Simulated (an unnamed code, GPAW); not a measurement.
# How H2PdS2 (model structure) absorbs and reflects light, part 2 of 3

Aim: the dielectric function of H2PdS2 (model structure), and the optical constants that follow from it. The structure is a model built here, which may or may not match a known phase. It was built so: All Ni replaced by Pd and O replaced by S in the P-3m1 structure of NiH2O2. The cell is first relaxed with the unnamed code.

GPAW 26.7.0; DFT, revPBE, plane-wave PAW (GPAW data sets), scalar-relativistic, RPA, optical limit.

So far: The structure; Relaxation.

### Step 3. Ground state

The self-consistent density comes first; it also tells whether there is a gap, which decides the occupations and the need for a Drude term.

This step: DFT, revPBE, plane-wave PAW (GPAW data sets), scalar-relativistic, ground state (GPAW 26.7.0).

The input, gs.py:

```python
from ase import Atoms
from ase.dft.bandgap import bandgap
from gpaw import GPAW, PW, FermiDirac

atoms = Atoms(['Pd', 'S', 'S', 'H', 'H'],
              cell=[[3.997806430270, 0.000000000029, 0.000000000000],
                    [-1.998903215160, 3.462201928012, 0.000000000000],
                    [0.000000000000, 0.000000000000, 7.718889213300]],
              scaled_positions=[[1.000000000000, 0.000000000000, 0.000000000000],
                                [0.666666666667, 0.333333333333, 0.856659903100],
                                [0.333333333333, 0.666666666667, 0.143340096900],
                                [0.666666666667, 0.333333333333, 0.679125949500],
                                [0.333333333333, 0.666666666667, 0.320874050500]],
              pbc=[True, True, True])
atoms.calc = GPAW(mode=PW(500), xc='revPBE', kpts={'size': (7, 7, 3), 'gamma': True},
                  occupations=FermiDirac(0.05), maxiter=150, txt='gs.txt')
print('energy (eV)', atoms.get_potential_energy())
print('Fermi level (eV)', atoms.calc.get_fermi_level())
print('valence electrons', atoms.calc.get_number_of_electrons())
print('gap (eV)', bandgap(atoms.calc, output=None)[0])
print('direct gap (eV)', bandgap(atoms.calc, direct=True, output=None)[0])
atoms.calc.write('gs.gpw')
```

Run with:

```
> OMP_NUM_THREADS=1 python gs.py
```

Numbers of over 12 decimals in the logs are rounded to 6 here.

The log of the run:

```text
__  _  _
 | _ |_)|_||  |
 |__||  | ||/\| - 26.7.0

Versions:
  Python: 3.12.14
  ASE:    3.29.0
  Numpy:  2.5.5
  Scipy:  1.18.1
  Libxc:  7.0.0

Input parameters:
  mode=PW(ecut=500.0),
  kpts=MonkhorstPack(size=(7, 7, 3), gamma=True),
  maxiter=150,
  occupations=Occupations(name='fermi-dirac', width=0.05, fixmagmom=False),
  xc=XC(name='revPBE')

Diagonalizing LCAO Hamiltonian
Converting LCAO to pw mode

             S

             H

         H
         S

                 Pd

Atoms  # Å, Bohr magnetons
|   | symbol |         x |        y |        z |    initial magnetic moments |
| 0 |     Pd |  3.997806 | 0.000000 | 0.000000 | ( 0.0000,  0.0000,  0.0000) |
| 1 |      S |  1.998903 | 1.154067 | 6.612463 | ( 0.0000,  0.0000,  0.0000) |
| 2 |      S | -0.000000 | 2.308135 | 1.106426 | ( 0.0000,  0.0000,  0.0000) |
| 3 |      H |  1.998903 | 1.154067 | 5.242098 | ( 0.0000,  0.0000,  0.0000) |
| 4 |      H | -0.000000 | 2.308135 | 2.476791 | ( 0.0000,  0.0000,  0.0000) |

Unit cell  # Å
| periodic |         x |        y |        z |  lengths |     angles |
|      yes |  3.997806 | 0.000000 | 0.000000 | 3.997806 |  90.000000 |
|      yes | -1.998903 | 3.462202 | 0.000000 | 3.997806 |  90.000000 |
|      yes |  0.000000 | 0.000000 | 7.718889 | 7.718889 | 120.000000 |

Number of symmetries: 12
Symmetry operations  # r_c * U_cc + t_c -> r_c
|    | kind |            matrix            |
|  0 |  σ   |  1, 1, 0,  0,-1, 0,  0, 0, 1 |
|  1 |  S6  |  1, 1, 0, -1, 0, 0,  0, 0,-1 |
|  2 |  E   |  1, 0, 0,  0, 1, 0,  0, 0, 1 |
|  3 |  C2  |  1, 0, 0, -1,-1, 0,  0, 0,-1 |
|  4 |  C2  |  0, 1, 0,  1, 0, 0,  0, 0,-1 |
|  5 |  C3  |  0, 1, 0, -1,-1, 0,  0, 0, 1 |
|  6 |  S6  |  0,-1, 0,  1, 1, 0,  0, 0,-1 |
|  7 |  σ   |  0,-1, 0, -1, 0, 0,  0, 0, 1 |
|  8 |  σ   | -1, 0, 0,  1, 1, 0,  0, 0, 1 |
|  9 |  i   | -1, 0, 0,  0,-1, 0,  0, 0,-1 |
| 10 |  C3  | -1,-1, 0,  1, 0, 0,  0, 0, 1 |
| 11 |  C2  | -1,-1, 0,  0, 1, 0,  0, 0,-1 |

BZ-sampling:
  Number of BZ points: 147
  Number of IBZ points: 20

  Monkhorst-Pack size: [7, 7, 3]
  Monkhorst-Pack shift: [0, 0, 0]

K-points  # in reciprocal-cell coordinates
|     |                                coordinates |     weight |
|   0 | (  0.00000000,   0.00000000,   0.00000000) | 0.00680272 |
|   1 | (  0.00000000,   0.00000000,   0.33333333) | 0.01360544 |
|   2 | (  0.14285714,   0.00000000,  -0.33333333) | 0.04081633 |
|   3 | (  0.14285714,   0.00000000,   0.00000000) | 0.04081633 |
|   4 | (  0.14285714,   0.00000000,   0.33333333) | 0.04081633 |
|   5 | (  0.28571429,  -0.14285714,   0.00000000) | 0.04081633 |
|   6 | (  0.28571429,  -0.14285714,   0.33333333) | 0.08163265 |
|   7 | (  0.28571429,   0.00000000,  -0.33333333) | 0.04081633 |
|   8 | (  0.28571429,   0.00000000,   0.00000000) | 0.04081633 |
|   9 | (  0.28571429,   0.00000000,   0.33333333) | 0.04081633 |
| ... |                                            |            |
|  19 | (  0.42857143,   0.42857143,   0.33333333) | 0.08163265 |

Plane wave coefficients: 2758
Cutoff: 500.0 eV

Spin-components: 1 (collinear spins)
Bands:           22
Projectors:      22
Spin-degeneracy: 2
Datatype:        complex128

Parallelization:
  kpt:    1
  domain: 1
  band:   1

Density:
  Valence electrons: 30.0
  Components: 1
  Grid points: [21 21 40]
  Charge: 0.0  # |e|

Potential:
  Grid points: [21 21 40]

species:
  Pd:
    name:    Palladium
    id:
    Z:       46.0
    valence: 16
    core:    30
    charge:  0.0  # [|e|]
    compensation charges:
      type: gauss
      rc: 0.38  # [Å]
      lmax: 2
    cutoffs:
      filter: 2.38  # [Å]
      core: 2.28  # [Å]
    projectors
    | kind |    occ | energy [eV] | rcut [Å] |
    |   5s |  0.000 |      -3.197 |    1.228 |
    |   4p |  6.000 |     -51.116 |    1.360 |
    |   5p |  0.000 |      -0.334 |    1.360 |
    |   4d | 10.000 |      -3.956 |    1.228 |
    |    s |        |      24.014 |    1.228 |
    |    d |        |      23.256 |    1.228 |

    Using partial waves for Pd as LCAO basis

  S:
    name:    Sulfur
    id:
    Z:       16.0
    valence: 6
    core:    10
    charge:  0.0  # [|e|]
    compensation charges:
      type: gauss
      rc: 0.24  # [Å]
      lmax: 2
    cutoffs:
      filter: 1.77  # [Å]
      core: 1.66  # [Å]
    projectors
    | kind |    occ | energy [eV] | rcut [Å] |
    |   3s |  2.000 |     -17.230 |    0.974 |
    |   3p |  4.000 |      -6.978 |    0.979 |
    |    s |        |       9.981 |    0.974 |
    |    p |        |      20.234 |    0.979 |
    |    d |        |       0.000 |    0.900 |

    Using partial waves for S as LCAO basis

  H:
    name:    Hydrogen
    id:
    Z:       1.0
    valence: 1
    core:    0
    charge:  0.0  # [|e|]
    compensation charges:
      type: gauss
      rc: 0.15  # [Å]
      lmax: 2
    cutoffs:
      filter: 0.85  # [Å]
      core: 0.53  # [Å]
    projectors
    | kind |    occ | energy [eV] | rcut [Å] |
    |   1s |  1.000 |      -6.547 |    0.476 |
    |    s |        |      20.664 |    0.476 |
    |    p |        |       0.000 |    0.476 |

    Using partial waves for H as LCAO basis

Reference energy: -158979.582090  # eV

eigensolver:
  PPCG
  Converge bands: occupied
  niter=2

density mixing:
  MSR1-Mixer
  Pratt-step length: 0.05
  Maximum mixing coefficient: 0.75
  Old densities: 10
  SVD Regularization: 0.005
  Good broyden scale: 1.0
  Trust region scale: 1.0
  Backstep threshold: 4.0
  History deletion threshold: 6.0
  Fourier metric: weight=20.0, sigma=0.015

occupation numbers:
  Fermi-Dirac:
    width: 0.0500  # eV

poisson solver:
  ecut: 4000.0  # eV

xc functional:
  name: revPBE with 2 nearest neighbor stencil

convergence criteria:
- Maximum [total energy] change in last 3 cyles: 0.0005 eV / valence electron
- Maximum integral of absolute [dens]ity change: 0.0001 electrons / valence electron
- Maximum integral of absolute [eigenst]ate change: 4e-08 eV^2 / valence electron
maximum number of iterations: 150

SCF iterations
|iter     |      energy | eigst |  dens |
|iter:   1||  -20.935406 | +0.67 |       |
|iter:   2||  -19.639830 | -0.86 | -0.89 |
|iter:   3||  -17.899849 | -0.48 | -0.98 |
|iter:   4||  -17.846077 | -2.18 | -1.39 |
|iter:   5||  -17.809624 | -2.53 | -1.58 |
|iter:   6||  -17.809607 | -4.00 | -2.58 |
|iter:   7||  -17.809610c| -4.49 | -2.92 |
|iter:   8||  -17.809610c| -5.59 | -3.42 |
|iter:   9||  -17.809613c| -6.33 | -3.90 |
|iter:  10||  -17.809613c| -7.35 | -4.57c|
|iter:  11||  -17.809613c| -7.64c| -5.21c|

Converged in 11 steps
Energy contributions relative to reference atoms: (reference = -158979.582090)

Energy contributions:
  Kinetic:          12.321817
  Coulomb:         -19.446583
  Zero:              0.008178
  External:          0.000000
  Xc:              -10.687254
  Entropy:          -0.011539
  Spinorbit:         0.000000
  ----------------------------
  Free energy:     -17.815383
  Extrapolated:    -17.809613

dipole moment: (17.649612, -10.190008, -22.718357)  # |e|*Ang

Fermi level: 2.160
Eigenvalues  # (at kpt = [0.000, 0.000, 0.000])
| band index |      eig [eV] | occ [0-2] |
|          0 |       -48.196 |     2.000 |
|        ... |               |           |
|          6 |        -2.965 |     2.000 |
|          7 |        -2.965 |     2.000 |
|          8 |        -2.920 |     2.000 |
|          9 |        -0.508 |     2.000 |
|         10 |        -0.508 |     2.000 |
|         11 |        -0.115 |     2.000 |
|         12 |         0.291 |     2.000 |
|         13 |         0.291 |     2.000 |
|         14 |         2.814 |     0.000 |
|         15 |         2.814 |     0.000 |
|         16 |         3.890 |     0.000 |
|         17 |         4.838 |     0.000 |
|         18 |         7.361 |     0.000 |
|         19 |         8.285 |     0.000 |
|         20 |         8.966 |     0.000 |
|         21 |         9.608 |     0.000 |

No gap
No difference between direct/indirect transitions

--- standard output ---
energy (eV) -17.809613
Fermi level (eV) 2.159586
valence electrons 30.0
gap (eV) 0.0
direct gap (eV) 0.0
```

Hardware: 1 thread of Arm Neoverse N1, shared host.

This step gave:

```
energy       : -17.81 eV
Fermi energy : 2.160 eV
electrons    : 30
```

There are states at the Fermi level within the smearing, so the occupations stay smeared and the carriers get a Drude term.

### Step 4. Bands for the response

At the fixed density, many empty bands are solved on the mesh of the response, since the spectrum sums over them.

This step: DFT, revPBE, plane-wave PAW (GPAW data sets), scalar-relativistic, bands at fixed density (GPAW 26.7.0).

The input, nscf.py:

```python
from ase.dft.bandgap import bandgap
from gpaw import GPAW, FermiDirac

calc = GPAW('gs.gpw').fixed_density(kpts={'size': (12, 12, 6), 'gamma': True}, nbands=57, convergence={'bands': 51},
                                    occupations=FermiDirac(0.05), txt='nscf.txt')
print('gap (eV)', bandgap(calc, output=None)[0])
print('direct gap (eV)', bandgap(calc, direct=True, output=None)[0])
print('top band over the Fermi level (eV)', min(calc.get_eigenvalues(kpt=k)[50] for k in range(len(calc.get_ibz_k_points()))) - calc.get_fermi_level())
calc.write('full.gpw', mode='all')
```

Run with:

```
> OMP_NUM_THREADS=1 python nscf.py
```

The log of the run:

```text
Diagonalizing LCAO Hamiltonian
Converting LCAO to pw mode
convergence criteria:
- Maximum integral of absolute [eigenst]ate change: 4e-08 eV^2 / valence electron
maximum number of iterations: 150

SCF iterations
|iter     |      energy | eigst |  dens |
|iter:   1||             | +3.51 |       |
|iter:   2||             | +2.21 |       |
|iter:   3||             | +1.29 |       |
|iter:   4||             | +0.20 |       |
|iter:   5||             | -0.66 |       |
|iter:   6||             | -1.59 |       |
|iter:   7||             | -2.33 |       |
|iter:   8||             | -3.08 |       |
|iter:   9||             | -3.61 |       |
|iter:  10||             | -4.20 |       |
|iter:  11||             | -4.65 |       |
|iter:  12||             | -5.15 |       |
|iter:  13||             | -5.56 |       |
|iter:  14||             | -6.04 |       |
|iter:  15||             | -6.33 |       |
|iter:  16||             | -6.56 |       |
|iter:  17||             | -6.75 |       |
|iter:  18||             | -6.90 |       |
|iter:  19||             | -7.05 |       |
|iter:  20||             | -7.14 |       |
|iter:  21||             | -7.26 |       |
|iter:  22||             | -7.35 |       |
|iter:  23||             | -7.47c|       |
SCF steps: 23
  __  _  _
 | _ |_)|_||  |
 |__||  | ||/\| - 26.7.0

Versions:
  Python: 3.12.14
  ASE:    3.29.0
  Numpy:  2.5.5
  Scipy:  1.18.1
  Libxc:  7.0.0

Input parameters:
  mode=PW(ecut=500.0),
  convergence={'bands': 51},
  gpts=array([21, 21, 40]),
  kpts=MonkhorstPack(size=(12, 12, 6), gamma=True),
  maxiter=150,
  nbands=57,
  occupations=Occupations(name='fermi-dirac', width=0.05, fixmagmom=False),
  parallel={},
  xc=XC(name='revPBE')

--- standard output ---
gap (eV) 0.0
direct gap (eV) 0.0
top band over the Fermi level (eV) 23.706324
```

[end of part 2 of 3]

[Machine, clock and banner lines and Python warnings are left out of the logs.]

[Logs are printed without paths, hosts, clocks, repeated set-up lines and the standing remarks that a program may print on its own settings, such as how far it seeks lower states.]

[Hosts, paths, dates, database ids (printed as entryN), source tags and the programs' standing remarks are cut or masked in the printed files.]
